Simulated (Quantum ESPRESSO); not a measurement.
## Angle-resolved view of the (001) face of hcp Mg (6-atom slab)

Wanted: the bands by layer, the work function or ionisation potential, and valence spectra of the (001) face of hcp Mg (6-atom slab).

From the literature, measured:
- Work function, clean Mg(0001) work function: 3.84 eV (clean Mg surface, quoted literature value; literature value quoted for comparison; surface orientation of the measured sample not stated explicitly). Quoted in “O adsorption and incipient oxidation of the Mg(0001) surface”, 2003, arxiv:cond-mat/0307038.
- Relaxation, expansion of first interlayer distance relative to bulk spacing: 1.7 % (clean Mg(0001), quoted literature value; literature value quoted for comparison; temperature not stated). Quoted in “O adsorption and incipient oxidation of the Mg(0001) surface”, 2003, arxiv:cond-mat/0307038.

Program: Quantum ESPRESSO 7.5. Level of theory: DFT, PBEsol, plane waves, ultrasoft GBRV pseudopotentials, scalar-relativistic. Results are calculated unless marked as measured.

## Step 1: The starting structure

Symmetry: P6_3/mmc, No. 194, hexagonal system. The conventional cell has a = 3.209 Å, b = 3.209 Å, c = 5.210 Å, α = 90.00°, β = 90.00°, γ = 120.00°. Mg has 12 Mg at 3.20 to 3.21 Å nearest.

## Step 2: The crystal that the slab is cut from: self-consistent run

The crystal itself, as given and without relaxation, is the reference for what the surface changes.

scf.in

```
&control
  calculation = 'scf'
  prefix = 'pes'
  outdir = './tmp'
  pseudo_dir = './pp'
  tprnfor = .true.
  tstress = .true.
/
&system
  ibrav = 0
  nat = 2
  ntyp = 1
  ecutwfc = 40.0
  ecutrho = 200.0
  occupations = 'smearing'
  nbnd = 22
  smearing = 'fd'
  degauss = 0.00367
/
&electrons
  conv_thr = 1.2e-08
  mixing_beta = 0.5
  electron_maxstep = 120
/
ATOMIC_SPECIES
Mg 24.3050 mg_pbesol_v1.4.uspp.F.UPF
CELL_PARAMETERS angstrom
 3.209300000 0.000000000 0.000000000
 -1.604650000 2.779335328 0.000000000
 0.000000000 0.000000000 5.210300000
ATOMIC_POSITIONS crystal
Mg 0.666666667 0.333333333 0.750000000
Mg 0.333333333 0.666666667 0.250000000
K_POINTS automatic
18 18 8 0 0 0
```

Launch:

```console
> OMP_NUM_THREADS=1 mpirun -n 4 pw.x -nk 4 -in scf.in > scf.out
```

Output:

```text
Program PWSCF v.7.5 starts

     This program is part of the open-source Quantum ESPRESSO suite
     for quantum simulation of materials; please cite
         "P. Giannozzi et al., J. Phys.:Condens. Matter 21 395502 (2009);
         "P. Giannozzi et al., J. Phys.:Condens. Matter 29 465901 (2017);
         "P. Giannozzi et al., J. Chem. Phys. 152 154105 (2020);
          URL
     in publications or presentations arising from this work. More details at

     Parallel version (MPI & OpenMP), running on       4 processor cores
     Number of MPI processes:                 4
     Threads/MPI process:                     1

     MPI processes distributed on     1 nodes
     257239 MiB available memory on the printing compute node when the environment starts

     Current dimensions of program PWSCF are:
     Max number of different atomic species (ntypx) = 10
     Max number of k-points (npk) =  40000
     Max angular momentum in pseudopotentials (lmaxx) =  4
     Message from routine setup:
     using ibrav=0 with symmetry is DISCOURAGED, use correct ibrav instead

     K-points division:     npool     =       4
     Subspace diagonalization in iterative solution of the eigenvalue problem:
     a serial algorithm will be used

     G-vector sticks info
     --------------------
     sticks:   dense  smooth     PW     G-vecs:    dense   smooth      PW
     Sum         511     409    121                14979    10695    1847

     Using Slab Decomposition

     bravais-lattice index     =            0
     lattice parameter (alat)  =       6.0647  a.u.
     unit-cell volume          =     313.6249 (a.u.)^3
     number of atoms/cell      =            2
     number of atomic types    =            1
     number of electrons       =        20.00
     number of Kohn-Sham states=           22
     kinetic-energy cutoff     =      40.0000  Ry
     charge density cutoff     =     200.0000  Ry
     scf convergence threshold =      1.2E-08
     mixing beta               =       0.5000
     number of iterations used =            8  plain     mixing
     Exchange-correlation= SLA  PW   PSX  PSC
                           (   1   4  10   8   0   0   0)

     celldm(1)=   6.064698  celldm(2)=   0.000000  celldm(3)=   0.000000
     celldm(4)=   0.000000  celldm(5)=   0.000000  celldm(6)=   0.000000

     crystal axes: (cart. coord. in units of alat)
               a(1) = (   1.000000   0.000000   0.000000 )
               a(2) = (  -0.500000   0.866025   0.000000 )
               a(3) = (   0.000000   0.000000   1.623500 )

     reciprocal axes: (cart. coord. in units 2 pi/alat)
               b(1) = (  1.000000  0.577350 -0.000000 )
               b(2) = (  0.000000  1.154701  0.000000 )
               b(3) = (  0.000000 -0.000000  0.615953 )

     PseudoPot. # 1 for Mg read from file:
     ./pp/mg_pbesol_v1.4.uspp.F.UPF
     Pseudo is Ultrasoft, Zval = 10.0
     Generated by new atomic code, or converted to UPF format
     Using radial grid of  821 points,  7 beta functions with:
                l(1) =   0
                l(2) =   0
                l(3) =   0
                l(4) =   1
                l(5) =   1
                l(6) =   2
                l(7) =   2
     Q(r) pseudized with  8 coefficients,  rinner =    1.200   1.200   1.200
                                                       1.200   1.200

     atomic species   valence    mass     pseudopotential
     Mg               10.00    24.30500     Mg( 1.00)

     24 Sym. Ops., with inversion, found (12 have fractional translation)

   Cartesian axes

     site n.     atom                  positions (alat units)
         1        Mg     tau(   1) = (   0.5000000   0.2886751   1.2176253  )
         2        Mg     tau(   2) = (  -0.0000000   0.5773503   0.4058751  )

     number of k points=   185  Fermi-Dirac smearing, width (Ry)=  0.0037

     Number of k-points >= 100: set verbosity='high' to print them.

     Dense  grid:    14979 G-vectors     FFT dimensions: (  27,  27,  48)

     Smooth grid:    10695 G-vectors     FFT dimensions: (  25,  25,  40)

     Estimated max dynamical RAM per process >      45.14 MB

     Estimated total dynamical RAM >     169.57 MB

     Initial potential from superposition of free atoms

     starting charge      19.3995, renormalised to      20.0000
     Starting wfcs are   10 randomized atomic wfcs +   12 random wfcs

     total cpu time spent up to now is        1.2 secs

     per-process dynamical memory:    37.6 Mb

     Self-consistent Calculation

     iteration #  1     ecut=    40.00 Ry     beta= 0.50
     Davidson diagonalization with overlap
     ethr =  1.00E-02,  avg # of iterations =  6.7

     total cpu time spent up to now is        3.1 secs

     total energy              =    -250.20839236 Ry
     estimated scf accuracy    <       0.29488628 Ry

     iteration #  2     ecut=    40.00 Ry     beta= 0.50
     Davidson diagonalization with overlap
     ethr =  1.47E-03,  avg # of iterations =  1.9

     total cpu time spent up to now is        4.1 secs

     total energy              =    -250.23219217 Ry
     estimated scf accuracy    <       0.01963284 Ry

     iteration #  3     ecut=    40.00 Ry     beta= 0.50
     Davidson diagonalization with overlap
     ethr =  9.82E-05,  avg # of iterations =  2.4

     total cpu time spent up to now is        5.2 secs

     total energy              =    -250.23382166 Ry
     estimated scf accuracy    <       0.00147725 Ry

     iteration #  4     ecut=    40.00 Ry     beta= 0.50
     Davidson diagonalization with overlap
     ethr =  7.39E-06,  avg # of iterations =  4.0

     total cpu time spent up to now is        6.4 secs

     total energy              =    -250.23391381 Ry
     estimated scf accuracy    <       0.00000108 Ry

     iteration #  5     ecut=    40.00 Ry     beta= 0.50
     Davidson diagonalization with overlap
     ethr =  5.40E-09,  avg # of iterations =  2.2

     total cpu time spent up to now is        7.6 secs

     total energy              =    -250.23391493 Ry
     estimated scf accuracy    <       0.00000016 Ry

     iteration #  6     ecut=    40.00 Ry     beta= 0.50
     Davidson diagonalization with overlap
     ethr =  8.08E-10,  avg # of iterations =  1.0

     total cpu time spent up to now is        8.4 secs

     End of self-consistent calculation

     Number of k-points >= 100: set verbosity='high' to print the bands.

     the Fermi energy is     5.2745 ev

!    total energy              =    -250.23391494 Ry
     estimated scf accuracy    <          2.2E-09 Ry
     smearing contrib. (-TS)   =      -0.00054900 Ry
     internal energy E=F+TS    =    -250.23336595 Ry

     The total energy is F=E-TS. E is the sum of the following terms:
     one-electron contribution =    -210.32634768 Ry
     hartree contribution      =     100.38337095 Ry
     xc contribution           =     -33.17406595 Ry
     ewald contribution        =    -107.11632326 Ry

     convergence has been achieved in   6 iterations

     Forces acting on atoms (cartesian axes, Ry/au):

     atom    1 type  1   force =    -0.00000000    0.00000000    0.00000000
     atom    2 type  1   force =     0.00000000   -0.00000000    0.00000000

     Total force =     0.000000     Total SCF correction =     0.000000

     Computing stress (Cartesian axis) and pressure

          total   stress  (Ry/bohr**3)                   (kbar)     P=      -11.55
  -0.00006737   0.00000000   0.00000000           -9.91        0.00        0.00
   0.00000000  -0.00006737   0.00000000            0.00       -9.91        0.00
  -0.00000000   0.00000000  -0.00010073           -0.00        0.00      -14.82

     XML data file, charge density, pseudopotentials, collected wavefunctions

     Called by init_run:

     Called by electrons:

     Called by c_bands:

     Called by *egterg:

     Called by h_psi:
                                        0.00s GPU  (    1193 calls)

     General routines

     Parallel routines

=------------------------------------------------------------------------------=
   JOB DONE.
=------------------------------------------------------------------------------=
```

It took 9.8 s on 4 MPI ranks of Intel Xeon Platinum 8488C (Sapphire Rapids), shared host.

This step gave:

- free energy: -3404.6059 eV
- Fermi energy: 5.274 eV
- pressure: -1.155 GPa

The run ends at a pressure of -1.16 GPa.

(Part 1 of 6 ends here.)

[Logs are printed without paths, hosts, clocks, repeated set-up lines and the standing remarks that a program may print on its own settings, such as how far it seeks lower states.]

[Hosts, paths, dates, database ids (printed as entryN), source tags and the programs' standing remarks are cut or masked in the printed files.]

[Maps of the electrostatic potential energy from the unnamed code leave out the sawtooth potential of an applied field or a dipole correction, so their vacuum need not be flat; work functions include it.]
